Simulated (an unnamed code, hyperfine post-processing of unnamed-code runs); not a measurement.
# Fermi-contact shifts in NaMnPO4, part 2 of 2

How far does Mn shift the 31P, 23Na and 17O resonances of NaMnPO4 at 340 K?

DFT, PBEsol+U, plane-wave PAW, default files, collinear spin, scalar-relativistic.

So far. Step 2 (All moments parallel): Spin density in the ab plane at fractional z = 0.024, with atoms of Mn and P and Na and O within 0.2 Å of it.

## (3) Reversing single moments

Above the ordering point the moments are not free: their couplings set the Weiss constant, which scales every shift. Reversing one ion measures these couplings, and shows at once how much of each shift that ion sends.

input.yaml reads:

```yaml
crystal:
  lattice:
    - [9.0882, 0.0, 0.0]
    - [0.0, 6.9041, 0.0]
    - [0.0, 0.0, 5.1134]
  atoms:
    - { symbol: Mn, position: [0.5, 0.5, 0.5], spin: -4.2 }
    - { symbol: Mn, position: [0.0, 0.5, 0.0], spin: 4.2 }
    - { symbol: Mn, position: [0.5, 0.0, 0.5], spin: 4.2 }
    - { symbol: Mn, position: [0.0, 0.0, 0.0], spin: 4.2 }
    - { symbol: P, position: [0.6761151293, 0.25, 0.973309603] }
    - { symbol: P, position: [0.8238848707, 0.75, 0.473309603] }
    - { symbol: P, position: [0.3238848707, 0.75, 0.026690397] }
    - { symbol: P, position: [0.1761151293, 0.25, 0.526690397] }
    - { symbol: Na, position: [0.6488351735, 0.75, 0.9756747277] }
    - { symbol: Na, position: [0.8511648265, 0.25, 0.4756747277] }
    - { symbol: Na, position: [0.3511648265, 0.25, 0.0243252723] }
    - { symbol: Na, position: [0.1488351735, 0.75, 0.5243252723] }
    - { symbol: O, position: [0.62049503, 0.25, 0.2616288903] }
    - { symbol: O, position: [0.87950497, 0.75, 0.7616288903] }
    - { symbol: O, position: [0.37950497, 0.75, 0.7383711097] }
    - { symbol: O, position: [0.12049503, 0.25, 0.2383711097] }
    - { symbol: O, position: [0.8487268045, 0.25, 0.959050383] }
    - { symbol: O, position: [0.6512731955, 0.75, 0.459050383] }
    - { symbol: O, position: [0.1512731955, 0.75, 0.040949617] }
    - { symbol: O, position: [0.3487268045, 0.25, 0.540949617] }
    - { symbol: O, position: [0.3789381771, 0.9327453658, 0.1680914105] }
    - { symbol: O, position: [0.1210618229, 0.0672546342, 0.6680914105] }
    - { symbol: O, position: [0.6210618229, 0.4327453658, 0.8319085895] }
    - { symbol: O, position: [0.8789381771, 0.5672546342, 0.3319085895] }
    - { symbol: O, position: [0.6210618229, 0.0672546342, 0.8319085895] }
    - { symbol: O, position: [0.8789381771, 0.9327453658, 0.3319085895] }
    - { symbol: O, position: [0.3789381771, 0.5672546342, 0.1680914105] }
    - { symbol: O, position: [0.1210618229, 0.4327453658, 0.6680914105] }
magnetization:
  spin_polarized: true
kpoints:
  mp_grid: { grid: [3, 4, 5] }
scf:
  lower_state_search: "off"
  occupations: { method: fermi_dirac, width: 0.02 }
hamiltonian:
  xc: pbesol
  hubbard: [{ species: Mn, l: d, u_eff: 3.9 }]
output:
  efg:
    contact_densities: true
    quadrupole_moments_barn: { Mn: 0.33, Na: 0.104, O: -0.02558 }
  forces: false
```

The run is started by

```
dft run input.yaml --threads 4 --pin off --max-ram 16384MiB --backend cpu --events-out ev --progress --plain --runs-dir out
```

What it wrote:

```text
[a pick of lines, long numbers rounded; other set-up, energy and force rows are left out]
[...]
atom   1  Mn V_zz =    -5.950846   η = 0.9528   by run symmetry: allowed   C_q = -47.4840 MHz
[...]
atom   2  Mn V_zz =    -5.942909   η = 0.9556   by run symmetry: allowed   C_q = -47.4206 MHz
[...]
atom   3  Mn V_zz =    -5.951228   η = 0.9524   by run symmetry: allowed   C_q = -47.4870 MHz
[...]
atom   4  Mn V_zz =    -5.944008   η = 0.9550   by run symmetry: allowed   C_q = -47.4294 MHz
[...]
atom   5  P  V_zz =    +0.705260   η = 0.2482   by run symmetry: allowed
[...]
atom   6  P  V_zz =    +0.709049   η = 0.2192   by run symmetry: allowed
[...]
atom   7  P  V_zz =    +0.705260   η = 0.2482   by run symmetry: allowed
[...]
atom   8  P  V_zz =    +0.709049   η = 0.2192   by run symmetry: allowed
[...]
atom   9  Na V_zz =    -0.973575   η = 0.9047   by run symmetry: allowed   C_q = -2.4483 MHz
[...]
atom  14  O  V_zz =    +8.804818   η = 0.1860   by run symmetry: allowed   C_q = -5.4460 MHz
[...]
atom  15  O  V_zz =    +8.798308   η = 0.1893   by run symmetry: allowed   C_q = -5.4419 MHz
[...]
atom  16  O  V_zz =    +8.804818   η = 0.1860   by run symmetry: allowed   C_q = -5.4460 MHz
[...]
atom  17  O  V_zz =    +8.745417   η = 0.2805   by run symmetry: allowed   C_q = -5.4092 MHz
[...]
atom  18  O  V_zz =    +8.741903   η = 0.2840   by run symmetry: allowed   C_q = -5.4071 MHz
[...]
atom  19  O  V_zz =    +8.745417   η = 0.2805   by run symmetry: allowed   C_q = -5.4092 MHz
[...]
atom  20  O  V_zz =    +8.741903   η = 0.2840   by run symmetry: allowed   C_q = -5.4071 MHz
[...]
atom  25  O  V_zz =    +8.782446   η = 0.2087   by run symmetry: allowed   C_q = -5.4321 MHz
[...]
atom  26  O  V_zz =    +8.781672   η = 0.2078   by run symmetry: allowed   C_q = -5.4317 MHz
[...]
atom  27  O  V_zz =    +8.781810   η = 0.2084   by run symmetry: allowed   C_q = -5.4317 MHz
[...]
atom  28  O  V_zz =    +8.780743   η = 0.2084   by run symmetry: allowed   C_q = -5.4311 MHz
[...]
Occupation matrices written to <dir>
```

The job ended after 79 s (4 threads of Arm Neoverse V2, shared host; peak memory 2.9 GiB).

The parallel state has -33326.6977 eV at zero smearing. Each flip reverses one ion with all its periodic images. It gives an energy and, by half the change of the contact field, the share of that set of ions in each shift at 340 K (ppm; atoms of one site can get unlike shares):

```tsv
atom reversed	energy (eV)	change (meV)	P	Na	O(1)	O(2)	O(3)
Mn1	-33326.7112	-13.5	2490 / 6740	-127 / -12	258 / 12600	751 / 13800	9.6 / 666 / 791 / 12100
```

In mean-field theory Θ = ΔE (S + 1) / (6 S k_B): Θ = -36 K. Couplings between an ion and its own images are missing, but in this cell they lie beyond the nearest magnetic neighbours. Θ = 0 is used for the shifts.

## (4) Cost against result

Spin transfer to the ligands hangs on how far the functional delocalises the open shell, so other levels show how much the fields depend on it.

Contact fields (T) with all moments parallel; times on 4 threads of Arm Neoverse V2, shared host. Each level takes the cutoff that its files ask for.

```tsv
level	moment (μB)	time	P	Na	O(1)	O(2)	O(3)
PBEsol +U Mn 3.9 eV	20.00	55 s	4.00	-0.0602	5.59	6.33	2.94
PBEsol +U Mn 5 eV	20.00	46 s	3.76	-0.0558	5.19	5.89	2.72
r2SCAN +U Mn 2.5 eV	20.00	1.7 min	4.09	-0.0859	6.59	7.52	3.67
```

## (5) Shifts at temperature

The shift is δ = B · g μB (S + 1) / (3 k_B (T − Θ)) with g = 2; at 340 K and Θ = 0 K one tesla gives 4610 ppm. The anisotropy is a sum over point dipoles on the Mn ions, scaled alike; on atoms bound to Mn, spin in their own p shell adds an anisotropy that this leaves out.

```tsv
site	nucleus	δ_iso (ppm)	with the calculated Θ	reduced anisotropy (ppm)	asymmetry
P	31P	18500	16700	599	0.85
Na	23Na	-278	-251	686	0.56
O(1)	17O	25800	23300	-2950	0.00
O(2)	17O	29200	26400	-3740	0.54
O(3)	17O	13600	12300	4610	0.02
```

The reduced anisotropy is δ_zz − δ_iso, with zz the principal value farthest from δ_iso. The Weiss constant adds its own doubt: exchange couplings from semilocal functionals with a U can miss even their sign, and a Θ lower by 100 K would lower every shift by 23 %.

31P MAS at 11.7 T (201.8 MHz), 40 kHz, 340 K; contact and dipolar shift alone, no orbital or quadrupolar part; lines under 1.5 % of the strongest are left out. NMR lines, with heights relative to the strongest:

```tsv
position (ppm)	label	intensity
17662.1	P -4	2.3
17860.3	P -3	12
18058.5	P -2	38
18256.6	P -1	100
18454.8	P centre	86
18653.0	P +1	80
18851.2	P +2	41
19049.3	P +3	15
19247.5	P +4	3.2
```

23Na MAS at 11.7 T (131.8 MHz), 40 kHz, 340 K; contact and dipolar shift alone, no orbital or quadrupolar part; lines under 1.5 % of the strongest are left out. NMR lines, with heights relative to the strongest:

```tsv
position (ppm)	label	intensity
-1187.8	Na -3	1.7
-884.4	Na -2	9.3
-581.0	Na -1	59
-277.6	Na centre	100
25.8	Na +1	38
329.1	Na +2	17
632.5	Na +3	3.0
```

## (6) Outcome

```json
{
  "spin of Mn": "2.50",
  "Weiss constant, mean field (rough, not used)": "-36 K",
  "31P contact shift at 340 K, Θ = 0 K": "18500 ppm",
  "23Na contact shift at 340 K, Θ = 0 K": "-278 ppm",
  "17O contact shift at 340 K, Θ = 0 K": "25800, 29200, 13600 ppm"
}
```

In words: At 340 K the Mn moments shift 31P on P by 18500 ppm, 23Na on Na by -278 ppm, 17O on O(1) by 25800 ppm, 17O on O(2) by 29200 ppm and 17O on O(3) by 13600 ppm, scaled with a pure Curie law. No measured Weiss constant is at hand, and the one from single flips is too rough to scale with, so the shifts are given for a pure Curie law; each 30 K of Θ would move them by about 9 %. The calculated Θ of -36 K would multiply them by 0.90. Over the levels shown that keep the moment, the field at P runs from 3.76 T (PBEsol +U Mn 5 eV) to 4.09 T (r2SCAN +U Mn 2.5 eV). 1 further run of this session (trial settings, or flips that did not finish) is not shown. The shift of Na is negative: the spin density at the nucleus is opposite to the Mn moments, the mark of spin polarisation outweighing delocalisation. All this holds only well above the ordering temperature and the strongest exchange, neither of which is computed. The orbital (chemical) shift and the pseudocontact shift from g anisotropy are not included. For anions bound to the magnetic ion the point-dipole anisotropy lacks the spin in their own p orbitals, and their lines are broad and relax fast. The dipole sum is for a spherical crystallite; bulk susceptibility, which broadens real lines, and quadrupolar couplings are left out.

[Logs are printed without paths, hosts, clocks, repeated set-up lines and the standing remarks that a program may print on its own settings, such as how far it seeks lower states.]

[Hosts, paths, dates, database ids (printed as entryN), source tags and the programs' standing remarks are cut or masked in the printed files.]
